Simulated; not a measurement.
# The gap of Zr3N4 (R-3m): a ladder of methods and an error budget, part 2 of 2

Aim: a best estimate of the quasiparticle gap of Zr3N4 (R-3m), with each correction and its cost laid out.

Density functionals, hybrids, G0W0, plane waves, PAW. Known limits of the many-body steps: not at the basis limit; no spin-orbit coupling.

So far. Step 10 (G0W0@LDA, 4×4×4 mesh, 317 empty bands, screening to 138 …): Against the run with 6×6×6 mesh, 317 empty bands, screening to 138 eV, PAW set soft_1 files, the gap moves by −0.03 eV. Step 11 (G0W0@HSE06, 6×6×6 mesh, 317 empty bands, screening to …): Against the run with 6×6×6 mesh, 317 empty bands, screening to 138 eV, PAW set soft_1 files on LDA, the gap moves by +0.18 eV, while the start moved by +0.89 eV.

In doubt: masses and optical values from hybrid runs of this build are listed as unsure (steps 11, 14), which bears on the screening that GW takes from such a start.

### Step 12. G0W0@LDA, 6×6×6 mesh, 317 empty bands, screening to 138 eV, plasmon pole, PAW set soft_1 files

A plasmon pole stands in for the full frequency dependence of the screening; this run shows what that costs in accuracy.

This step: G0W0 on LDA, plane waves, PAW; PAW set soft_1.

input.yaml reads:

```yaml
crystal:
  lattice:
    - [1.7177219876, 0.9917272519, 8.4506936434]
    - [-1.7177219876, 0.9917272519, 8.4506936434]
    - [0.0, -1.9834545038, 8.4506936434]
  atoms:
    - { symbol: Zr, position: [0.22195289, 0.22195289, 0.22195289] }
    - { symbol: Zr, position: [0.77804711, 0.77804711, 0.77804711] }
    - { symbol: Zr, position: [0.0, 0.0, 0.0] }
    - { symbol: "N", position: [0.62178125, 0.62178125, 0.62178125] }
    - { symbol: "N", position: [0.86793999, 0.86793999, 0.86793999] }
    - { symbol: "N", position: [0.13206001, 0.13206001, 0.13206001] }
    - { symbol: "N", position: [0.37821875, 0.37821875, 0.37821875] }
kpoints:
  mp_grid: { grid: [6, 6, 6] }
hamiltonian:
  xc: lda
  pseudopotentials: { kind: paw, paw: { folder: soft_1 }, xc_functional: pbe }
scf:
  occupations: { method: fixed }
gw:
  n_empty_bands: 317
  ecut_chi: 138
  qp_bands: [v2, c2]
  qp_kpoints: band_edges
  screening: { model: godby_needs }
```

On the command line:

```
dft run input.yaml --threads 4 --pin off --max-ram 138240MiB --backend cuda --events-out ev --progress --plain --runs-dir out --devices 1 --max-vram 26GiB
```

The job ended after 3.9 min (1 × NVIDIA H100 80GB HBM3 (shared by 3 runs) with 4 threads of AMD EPYC 7R13 (Zen 3), shared host; peak memory 3.7 GiB; 12 min of CPU time).

This step gave:

| Quantity | Value |
| --- | --- |
| bands summed | 345 |
| plasmon-pole fit frequency | 29.90 eV |
| RPA ε∞ on this mesh (eigenvalues) | 9.506, 11.79, 11.79 |
| plane waves in the screening matrix | 329 |
| G0W0 gap on the mesh | 1.568 eV |
| k of the valence top | 0, 0, 0 |
| k of the conduction bottom | 0, -0.5, -0.5 |
| starting gap on the mesh | 1.038 eV |
| least direct G0W0 gap on the computed points | 1.734 eV |

Against the run with 6×6×6 mesh, 317 empty bands, screening to 138 eV, PAW set soft_1 files, the gap moves by −0.07 eV.

### Step 13. G0W0@LDA, 6×6×6 mesh, 317 empty bands, screening to 138 eV, hard PAW files

Other atomic data (hard PAW) test the pseudisation: the cutoff goes from 420 to 870 eV, with the same valence electrons.

This step: G0W0 on LDA, plane waves, PAW.

Changes to input.yaml since step 12:

```diff
@@ -17,3 +17,3 @@
   xc: lda
-  pseudopotentials: { kind: paw, paw: { folder: soft_1 }, xc_functional: pbe }
+  pseudopotentials: { kind: paw, source: dft }
 scf:
@@ -25,2 +25,2 @@
   qp_kpoints: band_edges
-  screening: { model: godby_needs }
+  screening: { model: contour_deformation }
```

Run time: 4.1 min. Hardware: 1 × NVIDIA H100 80GB HBM3 (shared by 3 runs) with 4 threads; peak memory 2.9 GiB; 8.2 min of CPU time.

Numbers from this step:

* bands summed: 345
* RPA ε∞ on this mesh (eigenvalues): 9.506, 11.79, 11.79
* plane waves in the screening matrix: 329
* G0W0 gap on the mesh: 1.637 eV
* k of the valence top: 0, 0, 0
* k of the conduction bottom: 0, -0.5, -0.5
* starting gap on the mesh: 1.036 eV
* least direct G0W0 gap on the computed points: 1.819 eV

Against the run with 6×6×6 mesh, 317 empty bands, screening to 138 eV, PAW set soft_1 files, the gap moves by +0.002 eV.

### Step 14. G0W0@PBE0, 6×6×6 mesh, 317 empty bands, screening to 138 eV, PAW set soft_1 files

This step: G0W0 on PBE0, plane waves, PAW; PAW set soft_1.

Changes to input.yaml since step 13:

```diff
@@ -16,4 +16,4 @@
 hamiltonian:
-  xc: lda
-  pseudopotentials: { kind: paw, source: dft }
+  xc: pbe0
+  pseudopotentials: { kind: paw, paw: { folder: soft_1 } }
 scf:
```

Wall time 2.3 min (1 × NVIDIA H100 80GB HBM3 (shared by 3 runs) with 4 threads); peak memory 3 GiB; 4.4 min of CPU time.

This step gave:

| Item | Value |
| --- | --- |
| bands summed | 345 |
| RPA ε∞ on this mesh (eigenvalues) | 6.208, 7.275, 7.275 |
| plane waves in the screening matrix | 329 |
| G0W0 gap on the mesh | 1.977 eV |
| k of the valence top | 0, 0, 0 |
| k of the conduction bottom | 0, -0.5, -0.5 |
| starting gap on the mesh | 2.616 eV |
| least direct G0W0 gap on the computed points | 2.155 eV |

Against the run with 6×6×6 mesh, 317 empty bands, screening to 138 eV, PAW set soft_1 files on HSE06, the gap moves by +0.16 eV, while the start moved by +0.69 eV.

### Step 15. The ladder

Times are wall times on 1 × NVIDIA H100 80GB HBM3 (shared by 3 runs) with 4 threads of AMD EPYC 7R13 (Zen 3), shared host, good to a factor of about two. G0W0 rows are gaps on the mesh, lowered by the amount that the mesh misses the start's edges, a rough step that assumes the same correction there.

```csv
level,gap (eV),least direct gap (eV),time
LDA,1.04,1.10,9.7 s
LDA+SOC,1.04,1.09,16 s
HSE06,1.92,2.08,32 s
PBE0,2.62,2.76,33 s
G0W0@LDA (112 empty bands),1.47,-,40 s
G0W0@LDA (317 empty bands),1.64,-,1.7 min
G0W0@LDA (684 empty bands),1.73,-,5.4 min
"G0W0@LDA (317 empty bands, 4×4×4)",1.61,-,25 s
G0W0@HSE06 (317 empty bands),1.82,-,2.9 min
"G0W0@LDA (317 empty bands, plasmon pole)",1.57,-,3.9 min
"G0W0@LDA (317 empty bands, hard PAW)",1.64,-,4.1 min
G0W0@PBE0 (317 empty bands),1.98,-,2.3 min
```

### Step 16. Adding up the best estimate

```csv
term,eV,running total (eV)
"G0W0 on the mesh, top rung",1.725,1.725
"to the limit, by a line in one over the bands through the two top rungs",+0.085,1.810
"spin-orbit change, from LDA",+0.001,1.810
```

Changes that are not added in, each against a run with equal bands and cutoff:

```csv
change,eV
the coarser 4×4×4 mesh (change of the correction alone),−0.02
start HSE06,+0.18
plasmon pole in place of full frequency,−0.07
hard PAW files,+0.002
start PBE0,+0.34
```

### Step 17. Results

* LDA gap: 1.04 eV, indirect
* HSE06: 1.92 eV
* PBE0: 2.62 eV
* G0W0, top rung on the mesh: 1.73 eV
* best estimate, G0W0@LDA with spin-orbit change: 1.81 eV
* GW settings of the top rung: 6×6×6 mesh, 684 empty bands, screening to 230 eV, PAW set soft_1 files
* known limits: one-shot GW, static lattice

The best estimate for G0W0@LDA is 1.81 eV, indirect by LDA+SOC, against 1.04 eV at the start (both with spin-orbit coupling). The pair of rungs below gives a limit −0.06 eV away. Of the changes left open the largest, +0.34 eV, comes from starting at PBE0. Among the functionals HSE06 comes nearest: +0.11 eV from the estimate. The RPA ε∞ on the GW mesh averages 11.0 against 11.1 from perturbation theory, which takes a denser mesh of its own and holds the xc response as well. All runs took 24 min, 89 % of it in G0W0.

[Paths, hosts, dates, memory and timing lines, banners, echoed tables and standing remarks are left out of the program output.]

[Logs are printed without paths, hosts, clocks, repeated set-up lines and the standing remarks that a program may print on its own settings, such as how far it seeks lower states.]

[Runs of the session that timed out or met a known fault of the program may be left out.]

[Cells called generated may have been cut or substituted from an entry of the Crystallography Open Database or the Materials Project.]

[Hosts, paths, dates, database ids (printed as entryN), source tags and the programs' standing remarks are cut or masked in the printed files.]
